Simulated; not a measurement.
# CuRhO2 (R-3m): Cu_i (6-fold void), q = +1, part 3 of 3

Wanted: the geometry of Cu_i (6-fold void) at charge +1 in CuRhO2 (R-3m), and the states that it brings. We take a cell of 24 host atoms with 1 Cu put in.

Plane-wave PAW DFT, PBEsol; relaxation and single points of a defect supercell at fixed charge in a uniform background.

So far. Step 3 (Single point on the relaxed structure): Under PBEsol at the first k-point of a 2×2×2 shifted mesh, the highest filled state is spread over 17 of 25 atoms, and the lowest empty one, 0.95 eV above it, is spread over 19 of 25 atoms.

## 6. Single point

Level of this step: plane-wave PAW DFT, PBEsol; single point of a charged defect supercell on the structure relaxed with PBEsol; PAW set soft_1.

The energy is taken again at a 2×2×2 shifted mesh, on the same structure.

Contents of qp1.s4/input.yaml:

```yaml
crystal:
  checkpoint: "../qp1.relax.run"
  host: checkpoint
total_charge: 1
basis:
  ecutwfc: 420
  xc_grid: 2
hamiltonian:
  xc: pbesol
  pseudopotentials: { kind: paw, paw: { folder: soft_1 }, xc_functional: pbe }
kpoints:
  mp_grid: { grid: [2, 2, 2], shift: [0.5, 0.5, 0.5] }
scf:
  occupations: { method: fermi_dirac, width: 0.01 }
  max_iter: 100
  convergence: { dr2_threshold: 0.01 }
output:
  forces: true
  eigenvalues: true
  charged_corrections:
    epsilon: [12.56, 12.56, 11.17]
    static_epsilon: [14.32, 14.32, 11.77]
    defect_position: [0.860123, 0.573415, 0.839261]
checkpoint:
  write: "../qp1.s4.run"
  compress: false
  write_wavefunctions: false
  write_every: 100000
```

Run with:

```sh
$ dft run input.yaml --threads 8 --pin off --max-ram 15073MiB --backend cpu --events-out ev --progress --plain --runs-dir out
```

Numbers of over 12 decimals in the logs are rounded to 6 here.

The log of the run:

```text
[...]
Warning: scf.convergence.dr2_threshold = 1e-2 eV is looser than this run's default, which is 1e-7 eV or tighter. The error in the forces grows as the threshold's square root, so leave the key out unless less accurate forces are enough
[...]
Crystal: 25 atoms, lattice volume = 276.439 Å³
Basis set: ecut = 420 eV, 5395 PW (Γ), exchange–correlation on 90×128×80 points (8 copies of the dense FFT grid, shifted against one another)
Bands: 184, of which v1, the nominal top of the filled ones, is band 153 counted from 1 (152 counted from 0)
Symmetry: 1 space group operations
[...]
k-points: 4 of 8 (time reversal used)
[...]
SCF iter   1: F=—  HF=-90903.370362 eV  |F-HF|=—  |Δ(HF+E_count)|=         —  Δρ=2.06e-1  dr2=2.52e2  ethr=3.10e-3  ⟨swp⟩=5.0  Hψ=2275  notcnv=0  defer=24
[...]
E sigma→0 (E₀):  -90880.631993 eV
Fermi energy:    13.825517 eV
[...]
--- Forces (eV/Å), atoms counted from 1 ---
  atom   1  Cu     0.01009710     0.02632542    -0.02322823
  atom   2  Rh    -0.04506428     0.10277474    -0.01642762
  [... 2 atoms left out ...]
  atom   5  Cu     0.04237631     0.00608666     0.00726690
  atom   6  Rh     0.10281260     0.05525677     0.00216138
  atom   7  O      0.03220046    -0.04078433     0.04758796
  [... 1 atom left out ...]
  atom   9  Cu    -0.05631160    -0.00673318     0.03070751
  [... 1 atom left out ...]
  atom  11  O      0.06006836    -0.01695669     0.05940891
  [... 6 atoms left out ...]
  atom  18  Rh    -0.02585790     0.04895000     0.03926331
  [... 2 atoms left out ...]
  atom  21  Cu    -0.04064618    -0.01493915     0.02197249
  atom  22  Rh    -0.04602445    -0.02502271    -0.00960493
  atom  23  O      0.05164843    -0.02523458    -0.00213219
  [... 1 atom left out ...]
  atom  25  Cu     0.05392399     0.04744308    -0.07161626
  max |Σ_I F_I| component: 6.08e-3 eV/Å
[...]
--- Band table (eV) ---
[...]
[... further k-points left out ...]
[key lines of the parts left out:]
SCF converged after 9 iterations
Free energy (F): -90880.631993 eV
```

The job ended after 2.6 s (8 threads of AMD EPYC 9B45 (Zen 5), shared host; peak memory 1.3 GiB; 18 s of CPU time).

Under PBEsol at a 2×2×2 shifted mesh the largest force component on this structure is 0.11 eV/Å, so it isn't at rest in these settings. Filled and empty levels lie 0.77 eV apart.

## 7. Single point on the relaxed structure

The energy is taken again at a 2×2×2 shifted mesh, on the same structure.

qp1.s5/input.yaml, as its differences from qp1.s4/input.yaml of step 6:

```diff
@@ -15,3 +15,3 @@
   max_iter: 100
-  convergence: { dr2_threshold: 0.01 }
+  convergence: { dr2_threshold: 0.001 }
 output:
@@ -24,3 +24,3 @@
 checkpoint:
-  write: "../qp1.s4.run"
+  write: "../qp1.s5.run"
   compress: false
```

The log of the run:

```text
[...]
Crystal: 25 atoms, lattice volume = 276.439 Å³
Basis set: ecut = 420 eV, 5395 PW (Γ), exchange–correlation on 90×128×80 points (8 copies of the dense FFT grid, shifted against one another)
Bands: 184, of which v1, the nominal top of the filled ones, is band 153 counted from 1 (152 counted from 0)
Symmetry: 1 space group operations
[...]
k-points: 4 of 8 (time reversal used)
[...]
SCF iter   1: F=—  HF=-90903.370411 eV  |F-HF|=—  |Δ(HF+E_count)|=         —  Δρ=2.06e-1  dr2=2.52e2  ethr=3.10e-3  ⟨swp⟩=5.0  Hψ=2275  notcnv=0  defer=24
[...]
SCF iter  10: F=-90880.633701 eV  HF=-90880.633851 eV  |F-HF|=1.50e-4  |Δ(HF+E_count)|=   3.66e-4  Δρ=2.50e-4  dr2=1.24e-4  ethr=3.27e-7  ⟨swp⟩=9.0  Hψ=2974  notcnv=0
SCF 1 converged in 10 iterations: F = -90880.633701 eV  dr2 = 1.24e-4
[...]
SCF converged after 10 iterations
Free energy (F): -90880.633701 eV
[...]
Internal energy: -90880.633701 eV  (E = F + TS)
E sigma→0 (E₀):  -90880.633701 eV
Fermi energy:    13.823391 eV
[...]
--- Forces (eV/Å), atoms counted from 1 ---
  atom   1  Cu     0.00085595     0.02029005    -0.02596869
  atom   2  Rh    -0.04392547     0.10352478    -0.01551469
  [... 2 atoms left out ...]
  atom   5  Cu     0.05465652     0.01211305     0.00943974
  atom   6  Rh     0.10748453     0.05906880     0.00350982
  atom   7  O      0.02273326    -0.04639076     0.05066060
  [... 1 atom left out ...]
  atom   9  Cu    -0.05377852    -0.00911421     0.02944031
  [... 1 atom left out ...]
  atom  11  O      0.06239605    -0.01521139     0.06319897
  [... 6 atoms left out ...]
  atom  18  Rh    -0.01983103     0.05104978     0.04028977
  [... 2 atoms left out ...]
  atom  21  Cu    -0.04168608    -0.01198756     0.02147584
  atom  22  Rh    -0.05215434    -0.02860682    -0.01025122
  atom  23  O      0.05393035    -0.02382358     0.00041561
  [... 1 atom left out ...]
  atom  25  Cu     0.05849146     0.04950993    -0.07338786
  max |Σ_I F_I| component: 2.00e-3 eV/Å
[...]
--- Band table (eV) ---
[...]
[... further k-points left out ...]
```

Run time: 2.6 s. Hardware: 8 threads; peak memory 1.3 GiB.

Under PBEsol at a 2×2×2 shifted mesh the largest force component on this structure is 0.12 eV/Å, so it isn't at rest in these settings. Filled and empty levels lie 0.78 eV apart.

## 8. A series in density cutoff ratio

qp1.s2/input.yaml, as its differences from qp1.s5/input.yaml of step 7:

```diff
@@ -7,2 +7,3 @@
   xc_grid: 2
+  ecutrho_ratio: 6
 hamiltonian:
@@ -15,3 +16,2 @@
   max_iter: 100
-  convergence: { dr2_threshold: 0.001 }
 output:
@@ -24,3 +24,3 @@
 checkpoint:
-  write: "../qp1.s5.run"
+  write: "../qp1.s2.run"
   compress: false
```

Single points on the same structure, on AMD EPYC 9B45 (Zen 5), shared host:

| setting | threads | energy less the last (eV) | largest force (eV/Å) | SCF cycles | time | peak memory (GiB) |
| --- | --- | --- | --- | --- | --- | --- |
| 6 | 8 | -0.0002 | 0.115 | 14 | 2.9 s | 1.4 |
| 9 | 8 | 0.0000 | 0.115 | 14 | 3 s | 1.6 |

From the caveats of place-levels on the PBEsol run of this state at a 2×2×2 shifted mesh, each cut to its opening words:

- charge +1: how wide its charge is, is not read beside other atoms or cores, and a band state would take no correction
- charge +1: the far atoms show a dipole or second moment of the defect's charge, for which the correction takes or leaves out 1.872 eV: further moments aren't read, and [...]

## 9. Summary of results

- charge: +1
- total moment: none, the run has no spin polarisation
- energy gained in the first finished relaxation of this state as set up: 2.61 eV, from the start as set up
- largest displacement from the places given at the start: 0.45 Å
- neighbours of Cu25: O 2.13, O 2.17, O 2.18, Cu 2.26, Cu 2.27, Cu 2.27 Å
- highest filled state at the first k-point: spread over 17 of 25 atoms
- lowest empty state at the first k-point: 0.95 eV above it, spread over 19 of 25 atoms

At charge +1 the cell relaxes by 2.61 eV from its start (a figure that depends in part on that start) in its first finished relaxation; after the last one (PBEsol) atoms stand up to 0.45 Å from the places given at the start; at the first k-point the highest filled state is spread over 17 of 25 atoms and the lowest empty one lies 0.95 eV above it. place-levels (PBEsol) holds charge +1 at 0 μB (lowest) and 2 μB (0.69 eV over the lowest), and puts (+1/0) at 0.78 eV (no change of the lowest state) above the valence top, with a gap of 0.65 eV. The energy fell by 2.612 eV from the randomly displaced start; against the sites as typed, Cu5 ends farthest off, by 0.45 Å, once the mean shift is taken out. Under PBEsol at a 2×2×2 shifted mesh the largest force component on this structure is 0.12 eV/Å, so it isn't at rest in these settings. Against a neutral run at the same places, place-levels reads the difference in charge as wide (2.22 Å where it is widest against the cell, wide from 0.98 Å); the carrier so read can be that of either run. Under PBEsol at a 2×2×2 shifted mesh the largest force component on this structure is 0.11 eV/Å, so it isn't at rest in these settings. Keep in mind: the images are only 5.9 Å apart; PBEsol makes the gap too small and tends to spread out bound carriers; spin–orbit coupling, which can matter with heavy atoms, is left out; force components of up to 0.12 eV/Å remain in a run at the final settings.

[Logs are printed without paths, hosts, clocks, repeated set-up lines and the standing remarks that a program may print on its own settings, such as how far it seeks lower states.]

[Hosts, paths, dates, database ids (printed as entryN), source tags and the programs' standing remarks are cut or masked in the printed files.]

[A defect's name tells the site on which it was built; relaxed atoms can leave that site.]

[For some hosts the program warned that the k-mesh of the response run may be too coarse for force constants and the static dielectric constant; such warnings are not shown here.]
